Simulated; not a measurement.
# Angle-resolved view of monolayer Nb2CS2, part 2 of 3

Aim: the bands that angle-resolved photoemission would see on monolayer Nb2CS2, and the vacuum level.

DFT, LDA, plane-wave PAW, default files, scalar-relativistic.

So far, work function, upper face (eV): step 3 (relaxation) 6.13.

## Step 4: Bands by layer (continued)

This run's widths, added to any smearing of the DOS itself: Gaussian 0.15 eV, Lorentzian 0.05 eV plus 0.05 an eV of depth. Intensity against binding energy, zero at the Fermi level; values in % of the maximum within 13 eV:

| binding energy (eV) | 100 eV | 150 eV | 1486.7 eV | 5414.7 eV |
| --- | --- | --- | --- | --- |
| -1 | 0.867 | 0.921 | 0.976 | 0.461 |
| 0 | 13.8 | 16.6 | 19.3 | 7.20 |
| 1 | 34.2 | 37.9 | 39.2 | 14.9 |
| 2 | 90.7 | 90.7 | 78.9 | 33.2 |
| 3 | 74.6 | 77.4 | 72.5 | 30.0 |
| 4 | 67.3 | 72.1 | 76.8 | 30.6 |
| 5 | 57.1 | 60.5 | 63.7 | 27.1 |
| 6 | 22.6 | 24.8 | 30.2 | 15.1 |
| 7 | 4.03 | 4.35 | 5.27 | 2.85 |
| 8 | 1.97 | 2.02 | 2.58 | 1.75 |
| 9 | 2.41 | 2.37 | 3.15 | 2.45 |
| 10 | 6.61 | 6.32 | 7.87 | 6.08 |
| 11 | 40.6 | 38.3 | 43.5 | 31.4 |
| 12 | 33.7 | 33.5 | 63.3 | 63.4 |
| 13 | 31.1 | 30.2 | 59.3 | 63.3 |
| 14 | 6.79 | 6.49 | 12.5 | 13.6 |
| 15 | 2.04 | 1.98 | 3.62 | 3.74 |

Maxima picked by a test of local sharpness, so broad peaks and shoulders can be missing; peaks within 0.45 eV of a curve's cut are left out. Valence peaks, by row:

| photon energy (eV) | binding energy (eV) | height (% of the maximum within 13 eV) | main shell | its share (%) |
| --- | --- | --- | --- | --- |
| 100 | 12.4 | 50.45 | S 3s | 87.34 |
| 100 | 10.95 | 41.41 | C 2s | 73.6 |
| 100 | 4.5 | 84.81 | S 3p | 55.99 |
| 100 | 2.15 | 100 | S 3p | 83.81 |
| 100 | 1.1 | 39.82 | S 3p | 77.49 |
| 100 | 0.55 | 31.4 | S 3p | 70.44 |
| 100 | 0.05 | 17.32 | S 3p | 69.05 |
| 150 | 12.4 | 50.22 | S 3s | 80.29 |
| 150 | 10.95 | 39.06 | C 2s | 61.21 |
| 150 | 4.5 | 91.86 | S 3p | 44.9 |
| 150 | 2.2 | 100 | S 3p | 72.54 |
| 150 | 1.1 | 42.46 | S 3p | 63.11 |
| 150 | 0.55 | 37.46 | S 3p | 51.29 |
| 150 | 0.05 | 20.89 | S 3p | 49.73 |
| 1487 | 12.4 | 98 | S 3s | 83.73 |
| 1487 | 10.95 | 44.02 | Nb 4d | 33.91 |
| 1487 | 4.5 | 100 | Nb 4d | 72.73 |
| 1487 | 2.3 | 88.32 | Nb 4d | 50.11 |
| 1487 | 1.05 | 41.66 | Nb 4d | 64.28 |
| 1487 | 0.55 | 42.97 | Nb 4d | 73.65 |
| 1487 | 0.05 | 24.33 | Nb 4d | 75.2 |
| 5415 | 12.4 | 100 | S 3s | 91.61 |
| 5415 | 11 | 31.61 | S 3s | 48.4 |
| 5415 | 4.5 | 39.36 | Nb 4d | 64.68 |
| 5415 | 2.25 | 36.93 | Nb 4d | 40.79 |
| 5415 | 1.05 | 15.81 | Nb 4d | 59.28 |
| 5415 | 0.55 | 16.09 | Nb 4d | 68.86 |
| 5415 | 0.05 | 9.033 | Nb 4d | 70.89 |

The planar mean, electrostatic potential oscillates, so the rows of the table below give means over windows of 1 Å about each position, cut where the curve ends. Its maxima inside the range that stand out by 2 % of the span (Å: eV): 8.0: -5.66, 10.4: -9.78, 12.2: -5.66. Its minima: 7.6: -7.35, 9.0: -18.6, 11.3: -18.6, 12.7: -7.35.

From the Fermi level. Table of planar mean, electrostatic potential by z; means over each step:

| z (Å) | planar mean, electrostatic potential (eV) |
| --- | --- |
| 0 | 5.84 |
| 1 | 5.84 |
| 2 | 5.84 |
| 3 | 5.84 |
| 4 | 5.84 |
| 5 | 5.80 |
| 6 | 4.88 |
| 7 | -3.73 |
| 8 | -7.33 |
| 9 | -16.1 |
| 10 | -10.3 |
| 11 | -15.2 |
| 12 | -9.26 |
| 13 | -5.87 |
| 14 | 3.65 |
| 15 | 5.75 |
| 16 | 5.83 |
| 17 | 5.84 |
| 18 | 5.84 |
| 19 | 5.84 |
| 20 | 5.84 |

Shapes are the site's partial DOS without matrix elements, which overweights lines from ligand s bands. The intensity by emission energy less the core level's binding energy, zero at the Fermi level; read off at these points; 7 of 10 lines; values in % of the unpolarised maximum:

| emission energy less the core level's binding energy (eV) | S K-beta | S K-beta, E along x | S K-beta, E along y | S K-beta, E along z | S L2,3 | Nb L-beta2 | C K |
| --- | --- | --- | --- | --- | --- | --- | --- |
| -15.50 | 0.420 | 0.413 | 0.413 | 0.432 | 2.60 | 3.45 | 0.126 |
| -15.00 | 0.490 | 0.482 | 0.482 | 0.506 | 3.94 | 4.28 | 0.147 |
| -14.50 | 0.602 | 0.592 | 0.592 | 0.622 | 6.87 | 5.50 | 0.183 |
| -14.00 | 0.807 | 0.793 | 0.793 | 0.831 | 14.9 | 7.40 | 0.265 |
| -13.50 | 1.18 | 1.16 | 1.16 | 1.20 | 34.9 | 10.3 | 0.477 |
| -13.00 | 1.67 | 1.63 | 1.63 | 1.74 | 68.0 | 14.0 | 0.716 |
| -12.50 | 1.91 | 1.76 | 1.76 | 2.21 | 99.0 | 17.4 | 0.715 |
| -12.00 | 1.65 | 1.47 | 1.47 | 2.02 | 68.9 | 18.9 | 0.525 |
| -11.50 | 1.37 | 1.26 | 1.26 | 1.60 | 26.9 | 19.5 | 0.463 |
| -11.00 | 1.34 | 1.28 | 1.28 | 1.46 | 17.6 | 19.5 | 0.561 |
| -10.50 | 1.33 | 1.32 | 1.32 | 1.36 | 10.3 | 17.4 | 0.519 |
| -10.00 | 1.39 | 1.39 | 1.39 | 1.37 | 4.75 | 14.3 | 0.521 |
| -9.50 | 1.57 | 1.59 | 1.59 | 1.52 | 2.81 | 12.3 | 0.615 |
| -9.00 | 1.87 | 1.91 | 1.91 | 1.78 | 1.95 | 11.8 | 0.776 |
| -8.50 | 2.33 | 2.40 | 2.40 | 2.18 | 1.48 | 12.8 | 1.04 |
| -8.00 | 3.05 | 3.18 | 3.18 | 2.80 | 1.19 | 15.2 | 1.50 |
| -7.50 | 4.35 | 4.59 | 4.59 | 3.88 | 1.04 | 19.7 | 2.51 |
| -7.00 | 7.09 | 7.59 | 7.59 | 6.08 | 1.14 | 27.4 | 6.15 |
| -6.50 | 12.4 | 13.2 | 13.2 | 10.7 | 2.07 | 38.9 | 18.3 |
| -6.00 | 20.4 | 21.6 | 21.6 | 18.0 | 3.75 | 53.5 | 36.2 |
| -5.50 | 34.1 | 38.1 | 38.1 | 26.2 | 4.59 | 70.1 | 52.9 |
| -5.00 | 51.3 | 59.5 | 59.5 | 35.0 | 3.47 | 86.7 | 69.2 |
| -4.50 | 63.0 | 69.3 | 69.3 | 50.4 | 3.88 | 98.1 | 99.2 |
| -4.00 | 66.7 | 65.8 | 65.8 | 68.6 | 4.26 | 99.3 | 76.9 |
| -3.50 | 74.4 | 67.2 | 67.2 | 88.8 | 4.64 | 94.0 | 37.6 |
| -3.00 | 88.2 | 78.5 | 78.5 | 107 | 5.20 | 88.1 | 22.7 |
| -2.50 | 99.2 | 90.5 | 90.5 | 117 | 6.11 | 82.0 | 19.1 |
| -2.38 | 100.0 | 90.7 | 90.7 | 118 | 6.37 | 80.1 | 19.4 |
| -2.28 | 99.5 | 89.5 | 89.5 | 119 | 6.51 | 78.4 | 19.8 |
| -2.00 | 91.3 | 80.2 | 80.2 | 113 | 5.73 | 73.1 | 19.4 |
| -1.50 | 64.3 | 58.9 | 58.9 | 75.0 | 2.12 | 63.0 | 16.3 |
| -1.00 | 43.1 | 41.9 | 41.9 | 45.2 | 0.885 | 54.2 | 14.8 |
| -0.50 | 28.3 | 26.3 | 26.3 | 31.2 | 0.680 | 44.6 | 11.0 |
| 0.00 | 16.0 | 14.3 | 14.3 | 16.9 | 0.324 | 32.9 | 5.62 |
| 0.50 | 7.66 | 6.88 | 6.88 | 8.08 | 0.189 | 22.1 | 1.11 |
| 1.00 | 4.44 | 4.09 | 4.09 | 4.83 | 0.160 | 14.9 | 0.568 |

Sums over each group's atoms; left-over states aren't shared out by site. Site centres, by row:

| group | element | shell | occupied states | centre of occupied part (eV) | centre up to the window's top (eV) |
| --- | --- | --- | --- | --- | --- |
| layer 1 | S | 3s | 1.736 | -11.57 | -11.07 |
| layer 1 | S | 3p | 4.293 | -3.155 | -2.07 |
| layer 2 | Nb | 5s | 0.5076 | -9.409 | -7.977 |
| layer 2 | Nb | 4d | 4.027 | -4.457 | -0.9488 |
| layer 3 | C | 2s | 1.221 | -10.34 | -9.864 |
| layer 3 | C | 2p | 3.159 | -4.246 | -2.645 |
| inner group | Nb | 5s | 0.5076 | -9.409 | -7.977 |
| inner group | Nb | 4d | 4.027 | -4.457 | -0.9488 |
| other layers | S | 3s | 1.736 | -11.57 | -11.07 |
| other layers | S | 3p | 4.293 | -3.155 | -2.07 |

Shapes are the site's partial DOS without matrix elements, which overweights lines from ligand s bands. Emission peaks, by row:

| line | energy (eV) | height (%) |
| --- | --- | --- |
| S K-beta | -2.35 | 100 |
| S K-beta, E along x | -4.45 | 69.48 |
| S K-beta, E along x | -2.45 | 90.86 |
| S K-beta, E along y | -4.45 | 69.48 |
| S K-beta, E along y | -2.45 | 90.86 |
| S K-beta, E along z | -2.25 | 119.4 |
| S L2,3 | -12.45 | 100 |
| S L2,3 | -2.25 | 6.531 |
| Nb L-beta2 | -4.2 | 100 |
| C K | -4.45 | 100 |
| C K | -2.15 | 20.14 |
| C K | -1.3 | 16.79 |
| C K, E along x | -4.5 | 118 |
| C K, E along x | -2.2 | 16.99 |
| C K, E along x | -1.15 | 20.48 |
| C K, E along y | -4.5 | 118 |
| C K, E along y | -2.2 | 16.99 |
| C K, E along y | -1.15 | 20.48 |
| C K, E along z | -3.95 | 109.3 |
| C K, E along z | -2.1 | 26.51 |

Table of broadened DOS, unweighted empty DOS by E, zero at the Fermi level; read off at these points:

| E (eV) | broadened DOS, unweighted empty DOS (states/eV/cell) |
| --- | --- |
| -0.93 | 2.6e-5 |
| -0.72 | 0.00102 |
| -0.42 | 0.0575 |
| -0.23 | 0.325 |
| -0.03 | 0.908 |
| 0.28 | 1.48 |
| 0.47 | 1.45 |
| 0.68 | 1.52 |
| 0.97 | 1.58 |
| 1.18 | 1.54 |
| 1.38 | 2.10 |
| 1.68 | 3.54 |
| 1.88 | 4.15 |
| 2.08 | 4.54 |
| 2.38 | 4.63 |
| 2.58 | 4.97 |
| 2.77 | 5.55 |
| 2.88 | 5.58 |
| 3.08 | 4.63 |
| 3.27 | 3.05 |
| 3.48 | 2.09 |
| 3.77 | 1.63 |
| 3.98 | 1.20 |

The spectra weight each projected shell by its atomic cross section (Dirac–Hartree–Slater) and angular factor, for unpolarised light with the analyser at 45° from the beam. Broadening, on top of any smearing of the DOS itself: a Gaussian of 0.15 eV and a Lorentzian of 0.05 eV plus 0.05 times the binding energy (full widths), Fermi edge at 300 K. Each atom is damped by exp[−depth/(λ cos θ)], θ = 30° from the normal, λ from the universal curve. Curves are cut 10 eV under the photon energy, above any shell that the free atom's threshold puts out of reach, or at the lower edge of the window: 15.6 eV at 100 eV, 15.6 eV at 150 eV, 15.6 eV at 1486.7 eV and 15.6 eV at 5414.7 eV. A star in tables and legends marks shells that hold the states left over by the projection (0.8 % of the filled ones), a stand-in for orbitals that the files don't project on. Dipole terms alone, which is rough above 3 keV; no background, satellites or final-state effects.

How the area divides among the shells (%):

| shell | 100 eV | 150 eV | 1486.7 eV | 5414.7 eV |
| --- | --- | --- | --- | --- |
| S 3s | 17.8 | 15.7 | 27.3 | 50.8 |
| S 3p | 52.9 | 44.3 | 20.2 | 12.7 |
| Nb 5s | 0.5 | 0.5 | 1.6 | 5.6 |
| Nb 4d | 10.2 | 28.1 | 47.1 | 27.4 |
| C 2s | 8.2 | 6.2 | 3.0 | 2.8 |
| C 2p | 10.2 | 5.1 | 0.3 | 0.1 |

Regions along c: top from 11.2 to 16.8 Å, middle from 9.6 to 10.6 Å. The top region's edge passes close to a layer, so the weights are only a guide.

States with weight above 0.08 nearest the zero at K of the zone, within the window kept, -6.7 to 4.8 eV (levels that the program groups as degenerate share a row):

| E (eV) | weight, total | weight, top | weight, middle |
| --- | --- | --- | --- |
| -4.92 | 1.00 | 0.44 | 0.03 |
| -4.82 | 1.00 | 0.43 | 0.03 |
| -3.62 | 1.00 | 0.20 | 0.23 |
| -3.35 | 2.00 | 0.78 | 0.30 |
| -3.19 | 2.00 | 0.87 | 0.05 |
| 0.73 | 2.00 | 0.51 | 0.47 |
| 0.75 | 1.00 | 0.33 | 0.13 |
| 2.63 | 2.00 | 0.65 | 0.21 |
| 3.05 | 1.00 | 0.35 | 0.09 |
| 4.55 | 1.00 | 0.33 | 0.11 |

States with weight above 0.08 nearest the zero at Γ of the zone, within the window kept, -6.7 to 4.8 eV (levels that the program groups as degenerate share a row):

| E (eV) | weight, total | weight, top | weight, middle |
| --- | --- | --- | --- |
| -4.88 | 2.00 | 0.34 | 0.81 |
| -3.50 | 1.00 | 0.45 | 0.07 |
| -2.12 | 2.00 | 0.83 | 0.04 |
| -1.85 | 1.00 | 0.39 | 0.11 |
| -0.96 | 2.00 | 0.50 | 0.45 |
| -0.04 | 2.00 | 0.82 | 0.29 |
| -0.03 | 1.00 | 0.31 | 0.23 |
| 1.53 | 2.00 | 0.63 | 0.20 |
| 2.15 | 1.00 | 0.24 | 0.29 |
| 2.95 | 2.00 | 0.75 | 0.13 |

States with weight above 0.08 nearest the zero at M of the zone, within the window kept, -6.7 to 4.8 eV (levels that the program groups as degenerate share a row):

| E (eV) | weight, total | weight, top | weight, middle |
| --- | --- | --- | --- |
| -3.86 | 1.00 | 0.34 | 0.14 |
| -2.37 | 1.00 | 0.45 | 0.03 |
| -2.19 | 1.00 | 0.39 | 0.10 |
| -1.99 | 1.00 | 0.39 | 0.11 |
| -1.29 | 1.00 | 0.38 | 0.17 |
| 1.64 | 1.00 | 0.31 | 0.21 |
| 1.80 | 1.00 | 0.28 | 0.11 |
| 2.56 | 1.00 | 0.32 | 0.04 |
| 2.66 | 1.00 | 0.24 | 0.24 |
| 3.05 | 1.00 | 0.31 | 0.13 |

The largest force component on a free atom is 0.361 eV/Å. The relaxation held a dispersion term that this run leaves out, so the two needn't agree; the term doesn't enter the levels. The work function differs by 0.30 eV from that of the relaxation's coarser mesh, a measure of the mesh error. At the Fermi level the DOS is 2.30 states/eV a cell, and on the broadened curves Nb 4d holds 50 % of the total there.

## Step 5: Core levels by total-energy differences

System of this step: Nb2CS2. The cell holds 20 atoms: 8 S, 8 Nb and 4 C. Its edges and angles: a = 6.548 Å, b = 6.548 Å, c = 20.263 Å, α = 90.0°, β = 90.0°, γ = 120.0°. It derives from Nb2CS2. How the cell was made: sheets cut from a layered crystal; 1 sheet. Regions: L1, 4 atoms (4 S); L2, 4 atoms (4 Nb); L3, 4 atoms (4 C); in, 4 atoms (4 Nb); rest, 4 atoms (4 S). Vacuum lies along c.

One site of each element is chosen, so the run gives levels and no shifts between sites. Each chosen atom gets a core hole in a self-consistent pass of its own, in a cell repeated 2×2×1 to part the hole from its images.

input.yaml reads:

```yaml
crystal:
  lattice:
    - [6.548, 0.0, 0.0]
    - [-3.274, 5.670734344, 0.0]
    - [0.0, 0.0, 20.2627666666]
  atoms:
    - { symbol: S, position: [0.1666666667, 0.3333333333, 0.6360542564] }
    - { symbol: S, position: [0.1666666667, 0.8333333333, 0.6360542564] }
    - { symbol: S, position: [0.6666666667, 0.3333333333, 0.6360542564] }
    - { symbol: S, position: [0.6666666667, 0.8333333333, 0.6360542564] }
    - { symbol: Nb, position: [0.0, 0.0, 0.556823575] }
    - { symbol: Nb, position: [0.0, 0.5, 0.556823575] }
    - { symbol: Nb, position: [0.5, 0.0, 0.556823575] }
    - { symbol: Nb, position: [0.5, 0.5, 0.556823575] }
    - { symbol: C, position: [0.3333333333, 0.1666666667, 0.5] }
    - { symbol: C, position: [0.3333333333, 0.6666666667, 0.5] }
    - { symbol: C, position: [0.8333333333, 0.1666666667, 0.5] }
    - { symbol: C, position: [0.8333333333, 0.6666666667, 0.5] }
    - { symbol: Nb, position: [0.1666666667, 0.3333333333, 0.443176425] }
    - { symbol: Nb, position: [0.1666666667, 0.8333333333, 0.443176425] }
    - { symbol: Nb, position: [0.6666666667, 0.3333333333, 0.443176425] }
    - { symbol: Nb, position: [0.6666666667, 0.8333333333, 0.443176425] }
    - { symbol: S, position: [0.0, 0.0, 0.3639457436] }
    - { symbol: S, position: [0.0, 0.5, 0.3639457436] }
    - { symbol: S, position: [0.5, 0.0, 0.3639457436] }
    - { symbol: S, position: [0.5, 0.5, 0.3639457436] }
kpoints:
  mp_grid: { grid: [6, 6, 1] }
scf:
  occupations: { method: fermi_dirac, width: 0.02 }
  n_extra_bands: 8
hamiltonian:
  xc: lda
  pseudopotentials: { kind: paw }
output:
  forces: true
  write_potential: true
  volumetric_format: []
  core_levels:
    shells: { Nb: "3d", C: "1s", S: "2p" }
    counted_from: fermi_level
    add_spin: always
```

The run is started by

```bash
> dft run input.yaml --threads 2 --pin off --max-ram 4096MiB --backend cpu --events-out ev --progress --plain --runs-dir out
```

Run time: 3.8 min. Hardware: 2 threads of Arm Neoverse V1, shared host; peak memory 1.6 GiB; 7.5 min of CPU time.

Numbers from this step:

```yaml
free_energy: -43487.9393 eV
energy_at_zero_smearing: -43487.9278 eV
smearing_term_ts: 0.02293 eV
fermi_energy: 1.730 eV
symmetry_operations: 48
```

Levels are total-energy differences with one electron taken from the core. The electron goes to the Fermi level, so the difference is a binding energy from E_F. The hole's nearest image is 6.5 Å away.

| atom | region | shell | level (eV) | shift (eV) | j lines (eV) | doubts |
| --- | --- | --- | --- | --- | --- | --- |
| S1 | layer 1 | 2p | 160.92 | - | 161.73 / 160.52 | - |
| Nb5 | layer 2 | 3d | 202.80 | - | 204.45 / 201.69 | - |
| C9 | layer 3 | 1s | 279.10 | - | - | - |

Levels of p, d and f shells are means over their two j lines, weighted by degeneracy; the splitting comes from the atom's own solve. 

(Continued in part 3 of 3.)

[Logs are printed without paths, hosts, clocks, repeated set-up lines and the standing remarks that a program may print on its own settings, such as how far it seeks lower states.]

[Hosts, paths, dates, database ids (printed as entryN), source tags and the programs' standing remarks are cut or masked in the printed files.]

[Maps of the electrostatic potential energy from the program leave out the sawtooth potential of an applied field or a dipole correction, so their vacuum need not be flat; work functions include it.]
